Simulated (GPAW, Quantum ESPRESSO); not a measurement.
# B K ELNES/XANES of Be2B (Fm-3m) from DFT, part 2 of 4

Aim: the B K edge of Be2B (Fm-3m) by two routes, a Lanczos recursion (XSpectra) and a sum over empty bands (GPAW), to see which features are robust.

Quantum ESPRESSO 7.5 and GPAW 26.7.0; core-hole supercells, plane-wave PAW LDA.

So far. Step 2 (The field without a hole (Quantum ESPRESSO)): The mesh shows no gap, so the system is treated as a metal and the core electron is put at the Fermi level (neutral cell). Step 3 (Spectrum without a core hole, B atom 1 (Quantum …): Main maxima below 24 eV (height): 0.7 eV (0.84), 10.8 eV (1.28), 12.6 eV (1.51), 13.9 eV (2.24), 15.4 eV (2.62), 17.2 eV (1.37) and 19.8 eV (1.36). A K edge sees empty p states on the absorber.

## Step 6: The atom with a core hole (Quantum ESPRESSO)

Level of this step: all-electron atom with a core hole and its PAW potential, LDA, scalar-relativistic (Quantum ESPRESSO).

The final state has one core electron fewer, so a PAW data set is made for an atom with that hole.

Contents of B.lda-n-kjpaw-1sch.ld1.in:

```
&input
   title='B', zed=5., rel=1, iswitch=3, dft='PZ',
   config='1s1 2s2 2p1'
/
&inputp
   file_pseudopw='B.lda-n-kjpaw-1sch.UPF', author='',
   lpaw=.true.,
   pseudotype=3,
   lloc=-1,
   rcloc=1.2,
   which_augfun='PSQ',
   rmatch_augfun_nc=.true.,
   nlcc=.true.,
   new_core_ps=.true.,
   rcore=0.9,
   tm=.true.,
   zval=4,
   lgipaw_reconstruction=.true., use_paw_as_gipaw=.true.
/
4
2S  1  0  2.00  0.00  1.00  1.20  0.0
2S  1  0  0.00  3.00  1.00  1.20  0.0
2P  2  1  1.00  0.00  1.00  1.40  0.0
2P  2  1  0.00  1.50  1.00  1.40  0.0
```

On the command line:

```bash
$ ld1.x < B.lda-n-kjpaw-1sch.ld1.in > B.lda-n-kjpaw-1sch.ld1.out
```

The program printed:

```text
     [... banner and references ...]
PAW data will be used for GIPAW calculation
     --------------------------- All-electron run ----------------------------

     B
     scalar relativistic calculation

     atomic number is  5.00
     dft =PZ   lsd =0 sic =0 latt =0  beta=0.20 tr2=1.0E-14
     Exchange-correlation= PZ
                           (   1   1   0   0   0   0   0)
     mesh =1059 r(mesh) = 101.04461 a.u. xmin = -7.00 dx = 0.01250
     1 Ry =  13.60569312 eV, c = 137.03599908

     n l     nl                  e(Ry)          e(Ha)          e(eV)
     1 0     1S 1( 1.00)       -17.0535        -8.5268      -232.0250
     2 0     2S 1( 2.00)        -1.7293        -0.8647       -23.5289
     2 1     2P 1( 1.00)        -1.3076        -0.6538       -17.7905

     final scf error:  4.4E-15 reached in  26 iterations

     Etot =     -33.644647 Ry,     -16.822323 Ha,    -457.758739 eV

     Ekin =      33.384661 Ry,      16.692330 Ha,     454.221450 eV
     Encl =     -75.747312 Ry,     -37.873656 Ha,   -1030.594678 eV
     Eh   =      13.238966 Ry,       6.619483 Ha,     180.125302 eV
     Exc  =      -4.520961 Ry,      -2.260481 Ha,     -61.510813 eV

     normalization and overlap integrals

     s(1S/1S) =  1.000000  <r> =   0.3121  <r2> =    0.1312  r(max) =   0.2051
     s(1S/2S) = -0.000100
     s(2S/2S) =  1.000000  <r> =   1.5801  <r2> =    2.9664  r(max) =   1.2720
     s(2P/2P) =  1.000000  <r> =   1.4946  <r2> =    2.7870  r(max) =   1.1086

     ------------------------ End of All-electron run ------------------------

     --------------------- Generating PAW atomic setup --------------------

      Generating local potential from pseudized AE potential:
      Matching radius rcloc =   1.2000

[...]
(   1   1   0   0   0   0   0)
     mesh =1059 r(mesh) = 101.04461 a.u. xmin = -7.00 dx = 0.01250
     1 Ry =  13.60569312 eV, c = 137.03599908

     n l     nl                  e(Ry)          e(Ha)          e(eV)
[...]
final scf error:  4.4E-15 reached in  26 iterations

     Etot =     -33.644647 Ry,     -16.822323 Ha,    -457.758739 eV

     Ekin =      33.384661 Ry,      16.692330 Ha,     454.221450 eV
     Encl =     -75.747312 Ry,     -37.873656 Ha,   -1030.594678 eV
     Eh   =      13.238966 Ry,       6.619483 Ha,     180.125302 eV
     Exc  =      -4.520961 Ry,      -2.260481 Ha,     -61.510813 eV

     normalization and overlap integrals

     s(1S/1S) =  1.000000  <r> =   0.3121  <r2> =    0.1312  r(max) =   0.2051
     s(1S/2S) = -0.000100
     s(2S/2S) =  1.000000  <r> =   1.5801  <r2> =    2.9664  r(max) =   1.2720
     s(2P/2P) =  1.000000  <r> =   1.4946  <r2> =    2.7870  r(max) =   1.1086

     ------------------------ End of All-electron run ------------------------

     ---------------------- Testing the pseudopotential ----------------------

     B
     scalar relativistic calculation

     atomic number is  5.00   valence charge is  4.00
     dft = SLA  PZ   NOGX NOGC   lsd =0 sic =0 latt =0  beta=0.20 tr2=1.0E-14
     mesh =1059 r(mesh) = 101.04461 xmin = -7.00 dx = 0.01250

     n l     nl             e AE (Ry)        e PS (Ry)    De AE-PS (Ry)
     1 0     2S   1( 2.00)       -1.72934       -1.72935        0.00001
     2 1     2P   1( 1.00)       -1.30758       -1.30759        0.00001

     eps = 4.6E-15  iter =  3

     Etot =     -33.644647 Ry,     -16.822323 Ha,    -457.758739 eV
     Etotps =   -11.680804 Ry,      -5.840402 Ha,    -158.925428 eV

     Ekin =       9.799723 Ry,       4.899861 Ha,     133.332021 eV
     Encl =     -22.224941 Ry,     -11.112471 Ha,    -302.385734 eV
     Ehrt =       5.265375 Ry,       2.632687 Ha,      71.639073 eV
     Ecxc =      -4.520960 Ry,      -2.260480 Ha,     -61.510788 eV
     (Ecc =      -0.176193 Ry,      -0.088096 Ha,      -2.397224 eV)

     ---------------------- End of pseudopotential test ----------------------
```

It took 0.62 s on 1 MPI rank of Arm Neoverse V2, shared host; peak memory 0.12 GiB.

## Step 7: Supercell with XCH, B atom 1 (Quantum ESPRESSO)

The holes are 5.7 Å apart. The excited electron is kept in the cell, where it fills the lowest empty states and screens the hole.

Contents of scf.in:

```
&control
   calculation='scf', prefix='x', pseudo_dir='../pp', outdir='tmp', tprnfor=.true.
/
&system
   ibrav=0, nat=18, ntyp=3, nbnd=27
   ecutwfc=57, ecutrho=350
   occupations='smearing', smearing='mv', degauss=0.015
/
&electrons
   conv_thr=1.8e-07, electron_maxstep=120
   mixing_beta=0.5
/
ATOMIC_SPECIES
B0 1.0 B.lda-n-kjpaw-1sch.UPF
B 1.0 B.lda-n-kjpaw.UPF
Be 1.0 Be.lda-n-kjpaw.UPF
CELL_PARAMETERS angstrom
  2.33500000 4.67000000 2.33500000
  4.67000000 -2.33500000 -2.33500000
  -2.33500000 4.67000000 -2.33500000
ATOMIC_POSITIONS crystal
B0   0.00000000 0.00000000 0.00000000
B    0.50000000 0.33333333 0.16666667
B    0.00000000 0.66666667 0.33333333
B    0.00000000 0.33333333 0.66666667
B    0.50000000 0.66666667 0.83333333
B    0.50000000 0.00000000 0.50000000
Be   0.12500000 0.00000000 0.62500000
Be   0.62500000 0.33333333 0.79166667
Be   0.12500000 0.66666667 0.95833333
Be   0.12500000 0.33333333 0.29166667
Be   0.62500000 0.66666667 0.45833333
Be   0.62500000 0.00000000 0.12500000
Be   0.37500000 0.00000000 0.87500000
Be   0.87500000 0.33333333 0.04166667
Be   0.37500000 0.66666667 0.20833333
Be   0.37500000 0.33333333 0.54166667
Be   0.87500000 0.66666667 0.70833333
Be   0.87500000 0.00000000 0.37500000
K_POINTS automatic
5 5 5 0 0 0
```

On the command line:

```bash
$ OMP_NUM_THREADS=1 mpirun --oversubscribe --bind-to none -np 4 pw.x -nk 4 -in scf.in > scf.out
```

The program printed:

```text
     [... banner and references ...]
[banner, memory and clock lines left out]
using ibrav=0 with symmetry is DISCOURAGED, use correct ibrav instead

     G-vector sticks info

     bravais-lattice index     =            0
     lattice parameter (alat)  =      10.8084  a.u.
     unit-cell volume          =    1030.9521 (a.u.)^3
     number of atoms/cell      =           18
     number of atomic types    =            3
     number of electrons       =        43.00
     number of Kohn-Sham states=           27
     kinetic-energy cutoff     =      57.0000  Ry
     charge density cutoff     =     350.0000  Ry
     scf convergence threshold =      1.8E-07
     mixing beta               =       0.5000
     number of iterations used =            8  plain     mixing
     Exchange-correlation= SLA  PZ   NOGX NOGC
                           (   1   1   0   0   0   0   0)

     celldm(1)=  10.808399  celldm(2)=   0.000000  celldm(3)=   0.000000
     celldm(4)=   0.000000  celldm(5)=   0.000000  celldm(6)=   0.000000

     crystal axes: (cart. coord. in units of alat)
               a(1) = (   0.408248   0.816497   0.408248 )
               a(2) = (   0.816497  -0.408248  -0.408248 )
               a(3) = (  -0.408248   0.816497  -0.408248 )

     reciprocal axes: (cart. coord. in units 2 pi/alat)
               b(1) = (  0.612372  0.612372  0.612372 )
               b(2) = (  0.816497  0.000000 -0.816497 )
               b(3) = ( -0.204124  0.612372 -1.020621 )

     ../pp/B.lda-n-kjpaw-1sch.UPF
     Pseudo is Projector augmented-wave + core cor, Zval =  4.0
     Shape of augmentation charge: PSQ
     Using radial grid of 1059 points,  4 beta functions with:
[...]
estimated scf accuracy    <       0.00000031 Ry

     iteration # 16     ecut=    57.00 Ry     beta= 0.50
     Davidson diagonalization with overlap
     ethr =  4.24E-10,  avg # of iterations =  2.4

     negative rho (up, down):  2.670E-05 0.000E+00

     End of self-consistent calculation

          k = 0.0000 0.0000 0.0000 (  7415 PWs)   bands (ev):

    -5.0014  -2.3143  -1.2771  -0.7937  -0.7416  -0.6909  -0.2711   0.6647
     1.0059   1.0929   1.3406   1.9966   2.3874   3.0435   3.3881   3.5893
     4.0558   4.5510   4.9988   6.3399   6.3526   8.3420   8.3866   8.4090
    10.3956  10.3958  10.3999

     [... bands of 38 further k-points ...]

     the Fermi energy is     6.0897 ev

!    total energy              =    -145.53056179 Ry
     total all-electron energy =      -632.010214 Ry
     estimated scf accuracy    <          1.1E-09 Ry
     smearing contrib. (-TS)   =       0.00046428 Ry
     internal energy E=F+TS    =    -145.53102607 Ry

     The total energy is F=E-TS. E is the sum of the following terms:
     one-electron contribution =      34.57360012 Ry
     hartree contribution      =       5.13363497 Ry
     xc contribution           =     -37.40565045 Ry
     ewald contribution        =     -76.13307353 Ry
     one-center paw contrib.   =     -71.69953719 Ry

     convergence has been achieved in  16 iterations

     negative rho (up, down):  2.670E-05 0.000E+00

     Forces acting on atoms (cartesian axes, Ry/au):

     atom    1 type  1   force =     0.00000000    0.00000000    0.00000000
     atom    2 type  2   force =     0.00051250    0.00000000   -0.00051250
     atom    3 type  2   force =     0.00093302    0.00000000   -0.00093302
[...]
atom   17 type  3   force =     0.01233516    0.01075696   -0.00796534
     atom   18 type  3   force =     0.01221987   -0.00634571    0.01221987

     Total force =     0.052836     Total SCF correction =     0.000013

     XML data file, charge density, pseudopotentials, collected wavefunctions
```

Run time: 92 s. Hardware: 4 MPI ranks; peak memory 0.18 GiB; 6.2 min of CPU time.

Energy with the hole: -8598.937 eV, cores included.

## Step 8: Spectrum with XCH, B atom 1 (Quantum ESPRESSO)

The Lanczos recursion gives the spectrum without computing empty bands; each polarisation needs a run of its own on the full k mesh. xe0 is set between filled and empty states, and states below it are cut, here at the Fermi level, which holds the excited electron. The file of filecore holds the core orbital, taken from the hole-free data set.

Contents of xspectra.in:

```
&input_xspectra
   calculation='xanes_dipole', edge='K'
   prefix='x', outdir='tmp', xiabs=1, xe0=6.0897
   xonly_plot=.false., x_save_file='xanes.sav'
   xniter=3000, xcheck_conv=20, xerror=0.005
   xcoordcrys=.false., xepsilon(1)=1, xepsilon(2)=0, xepsilon(3)=0
/
&plot
   xnepoint=413, xemin=-10, xemax=45, terminator=.true., cut_occ_states=.true.
   xgamma=0.4
/
&pseudos
   filecore='../B.wfc'
/
&cut_occ
   cut_desmooth=0.1, cut_stepl=0.05, cut_stepu=0.05, cut_ierror=1e-5
/
6 6 6 0 0 0
```

xspectra_1.in, as its differences from xspectra.in of step 8:

```diff
@@ -5,3 +5,3 @@
    xniter=3000, xcheck_conv=20, xerror=0.005
-   xcoordcrys=.false., xepsilon(1)=1, xepsilon(2)=0, xepsilon(3)=0
+   xcoordcrys=.false., xepsilon(1)=0, xepsilon(2)=1, xepsilon(3)=0
 /
```

On the command line:

```bash
$ OMP_NUM_THREADS=1 mpirun --oversubscribe --bind-to none -np 4 xspectra.x -nk 4 -in xspectra.in > xspectra.out
```

The program printed:

```text
     [... banner and references ...]
Reading input_file

     calculation: xanes_dipole

     xepsilon  [cartesian coordinates]:   1.000000   0.000000   0.000000

     xonly_plot: FALSE
        => complete calculation: Lanczos + spectrum plot

     filecore (core-wavefunction file): ../B.wfc

     main plot parameters:
        cut_occ_states: TRUE
        gamma_mode:  constant
        -> using xgamma [eV]:  0.40
        xemin [eV]: -10.00
        xemax [eV]:  45.00
        xnepoint:  413
        xe0 [eV]:   6.089700 (energy zero read in input file)

     WARNING: variable ef_r is obsolete

                      Reading SCF save directory: x.save

     tmp/x.save/

     Exchange-correlation= PZ
                           (   1   1   0   0   0   0   0)

     G-vector sticks info

     negative rho (up, down):  2.670E-05 0.000E+00

                           Getting the Fermi energy

     From SCF save directory:
        ehomo [eV]:    6.4321 (highest occupied level)
        elumo [eV]:    6.4564 (lowest occupied level)
        ef    [eV]:    6.4321

     -> ef (in eV) will be written in x_save_file

                           Energy zero of the spectrum

     -> ef will NOT be used as energy zero of the spectrum
       (because xe0 read in input file)

     G-vector sticks info

     bravais-lattice index     =            0
     lattice parameter (alat)  =      10.8084  a.u.
     unit-cell volume          =    1030.9521 (a.u.)^3
     number of atoms/cell      =           18
     number of atomic types    =            3
     number of electrons       =        43.00
     number of Kohn-Sham states=           27
     kinetic-energy cutoff     =      57.0000  Ry
     charge density cutoff     =     350.0000  Ry
     Exchange-correlation= PZ
                           (   1   1   0   0   0   0   0)

     celldm(1)=  10.808399  celldm(2)=   0.000000  celldm(3)=   0.000000
     celldm(4)=   0.000000  celldm(5)=   0.000000  celldm(6)=   0.000000

     crystal axes: (cart. coord. in units of alat)
               a(1) = (   0.408248   0.816497   0.408248 )
               a(2) = (   0.816497  -0.408248  -0.408248 )
               a(3) = (  -0.408248   0.816497  -0.408248 )

     reciprocal axes: (cart. coord. in units 2 pi/alat)
               b(1) = (  0.612372  0.612372  0.612372 )
               b(2) = (  0.816497  0.000000 -0.816497 )
               b(3) = ( -0.204124  0.612372 -1.020621 )

     ../pp/B.lda-n-kjpaw-1sch.UPF
     Pseudo is Projector augmented-wave + core cor, Zval =  4.0
     Shape of augmentation charge: PSQ
     Using radial grid of 1059 points,  4 beta functions with:
                l(1) =   0
                l(2) =   0
                l(3) =   1
                l(4) =   1
     Q(r) pseudized with 0 coefficients

     ../pp/B.lda-n-kjpaw.UPF
     Pseudo is Projector augmented-wave + core cor, Zval =  3.0
     Shape of augmentation charge: PSQ
     Using radial grid of 1059 points,  4 beta functions with:
                l(1) =   0
                l(2) =   0
                l(3) =   1
                l(4) =   1
     Q(r) pseudized with 0 coefficients

     PseudoPot. #3 for Be:     Pseudo is Projector augmented-wave + core cor, Zval =  2.0

     atomic species   valence    mass     pseudopotential
     B0                4.00     1.00000     B ( 1.00)
     B                 3.00     1.00000     B ( 1.00)
     Be                2.00     1.00000     Be( 1.00)

      4 Sym. Ops., with inversion, found

   Cartesian axes

     site n.     atom                  positions (alat units)
         1        B0     tau(   1) = (   0.0000000   0.0000000   0.0000000  )
         2        B      tau(   2) = (   0.4082483   0.4082483   0.0000000  )
         3        B      tau(   3) = (   0.4082483  -0.0000000  -0.4082483  )
         4        B      tau(   4) = (  -0.0000000   0.4082483  -0.4082483  )
         5        B      tau(   5) = (   0.4082483   0.8164966  -0.4082483  )
         6        B      tau(   6) = (   0.0000000   0.8164966   0.0000000  )
[...]
16        Be     tau(  16) = (   0.2041241   0.6123724  -0.2041241  )
        17        Be     tau(  17) = (   0.6123724   1.0206207  -0.2041241  )
        18        Be     tau(  18) = (   0.2041241   1.0206207   0.2041241  )

     number of k points=   216  Marzari-Vanderbilt smearing, width (Ry)=  0.0150

     Number of k-points >= 100: set verbosity='high' to print them.

     Dense  grid:   113895 G-vectors     FFT dimensions: (  72,  72,  72)

     Smooth grid:    59757 G-vectors     FFT dimensions: (  54,  54,  54)

     The potential is recalculated from file :
     tmp/x.save/charge-density

     negative rho (up, down):  2.670E-05 0.000E+00
     Starting wfcs are   72 atomic wfcs
     Checking if some PAW data can be deallocated...

               Reading core wavefunction file for the absorbing atom

     ../B.wfc successfully read

                              Attributing the PAW radii
                     for the absorbing atom [units: Bohr radius]

        PAW proj 1: r_paw(l= 0)= 1.80  (1.5*r_cut)
        PAW proj 2: r_paw(l= 0)= 1.80  (1.5*r_cut)
        PAW proj 3: r_paw(l= 1)= 2.10  (1.5*r_cut)
        PAW proj 4: r_paw(l= 1)= 2.10  (1.5*r_cut)

        NB: The calculation will not necessary use all these r_paw values.
            - For a edge in the electric-dipole approximation,
              only the r_paw(l=1) values are used.
            - For a K edge in the electric-quadrupole approximation,
              only the r_paw(l=2) values are used.

            - For a L2 or L3 edge in the electric-quadrupole approximation,

              all projectors (s, p and d) are used.

                          Starting XANES calculation
                     in the electric dipole approximation

     Method of calculation based on the Lanczos recursion algorithm
        - STEP 1: Construction of a kpoint-dependent Lanczos basis,
          in which the Hamiltonian is tridiagonal (each 'iter'
          corresponds to the calculation of one more Lanczos vector)
        - STEP 2: Calculation of the cross-section as a continued fraction
          averaged over the k-points.

     ... Begin STEP 1 ...

        Radial transition matrix element(s) used in the calculation of the
        initial vector of the Lanczos basis (|tilde{phi}_abs> normalized)
        | For PAW proj. (l=1) #1: radial matrix element =   0.300745362
        | For PAW proj. (l=1) #2: radial matrix element =   0.371558985

NB: the    54 k-point are not all listed below because npool=  4
        |-------------------------------------------------------------
        ! k-point #     1:  ( 0.0000,  0.0000,  0.0000),  0.0093,   1
        |-------------------------------------------------------------
 okvan= T
        |   Norm of the initial Lanczos vector: 0.20578098E+00
        |   Estimated error at iter     20:   1.00488796
        |   Estimated error at iter     40:   0.41959696
        |   Estimated error at iter     60:   0.27696343
        |   Estimated error at iter     80:   0.22772866
        |   Estimated error at iter    100:   0.09457238
[...]
!   => CONVERGED at iter    340 with error=  0.00254118
        |-------------------------------------------------------------
        ! k-point #     2:  (-0.0340,  0.1021, -0.1701),  0.0093,   1
        |-------------------------------------------------------------
 okvan= T
        |   Norm of the initial Lanczos vector: 0.20578138E+00
[...]
!   => CONVERGED at iter    380 with error=  0.00454099
        |-------------------------------------------------------------
     [... 51 further k-points ...]
        ! k-point #    54:  ( 0.2041,  0.6124, -1.0206),  0.0093,   1
        |-------------------------------------------------------------
 okvan= T
        |   Norm of the initial Lanczos vector: 0.20578181E+00
[...]
|   Estimated error at iter    360:   0.01094714
        |   Estimated error at iter    380:   0.01209790
        |   Estimated error at iter    400:   0.01225192
        !   => CONVERGED at iter    420 with error=  0.00405298

     Results of STEP 1 successfully written in x_save_file
     x_save_file name:
     ->  xanes.sav
     x_save_file version:  2

     ... End STEP 1 ...

     ... Begin STEP 2 ...

     The spectrum is calculated using the following parameters:
        xe0 [eV]:    6.0897
        the occupied states are elimintate from the spectrum
        xemin [eV]: -10.00
        xemax [eV]:  45.00
        xnepoint:  413
        constant broadening parameter [eV]:    0.400
        Core level energy [eV]:  -188.0
         (from electron binding energy of neutral atoms in X-ray data booklet)

     Cross-section successfully written in xanes.dat

     ... End STEP 2 ...

                                END JOB XSpectra
```

Wall time 6.2 min (4 MPI ranks); peak memory 0.13 GiB; 25 min of CPU time.

The B K spectrum, B atom 1, excited-electron core hole (neutral cell) (energy from the energy zero of the input (xe0, at the border of filled and empty states); intensity scaled to a mean of 1 over the first 20 eV; the points at xe0, where the cut of filled states can leave a spike, are interpolated):

```csv
E (eV),intensity
-2.0,0.04
-1.5,0.06
-1.0,0.10
-0.5,0.19
0.0,0.47
0.5,0.63
1.0,0.53
1.5,0.47
2.0,0.33
2.5,0.19
3.0,0.14
3.5,0.16
4.0,0.23
4.5,0.41
5.0,0.71
5.5,1.00
6.0,1.14
6.5,1.06
7.0,0.97
7.5,1.12
8.0,1.30
8.5,1.47
9.0,1.63
9.5,1.87
10.0,1.98
10.5,1.90
11.0,1.66
11.5,1.77
12.0,1.86
12.5,1.87
13.0,1.73
13.5,1.54
14.0,1.42
14.5,1.35
15.0,1.21
15.5,0.92
16.0,0.63
16.5,0.64
17.0,0.76
17.5,0.59
18.0,0.38
18.5,0.40
19.0,0.70
19.5,0.82
20.0,0.47
20.5,0.27
21.0,0.24
21.5,0.25
22.0,0.29
22.5,0.42
23.0,0.53
23.5,0.61
24.0,0.72
24.5,0.75
25.0,0.69
25.5,0.61
26.0,0.56
26.5,0.50
27.0,0.48
27.5,0.40
28.0,0.35
28.5,0.32
29.0,0.30
29.5,0.33
30.0,0.37
30.5,0.39
31.0,0.45
31.5,0.53
32.0,0.70
```

Main maxima below 24 eV (height): 0.4 eV (0.64), 6.2 eV (1.15), 9.9 eV (2.00), 12.3 eV (1.89), 17.0 eV (0.76) and 19.4 eV (0.86). 

The total-energy difference is 189.07 eV. One term is added: -5.56 eV, since the hole is spin-paired here and a spin-polarised one costs that much less in the free atom (computed apart). The photon energy is then 183.51 eV. The functional leaves an error in such absolute values: in the free atom LDA prices this hole 2.2 eV below PBE (computed apart), and PBE is itself good to a few eV.

(Continued in part 3 of 4.)

[Banner, clock and machine lines of the logs are left out without a mark of their own.]

[Logs are printed without paths, hosts, clocks, repeated set-up lines and the standing remarks that a program may print on its own settings, such as how far it seeks lower states.]

[Hosts, paths, dates, database ids (printed as entryN), source tags and the programs' standing remarks are cut or masked in the printed files.]

[Lists of maxima count a maximum above −3 eV only where it reaches 4 % of the highest in the window and stands out from its surroundings by 2 % of it (1.5 % where it reaches 55 %); shoulders and weaker maxima are passed over, and of the rest the first, up to two pre-edge ones and the few strongest are named.]
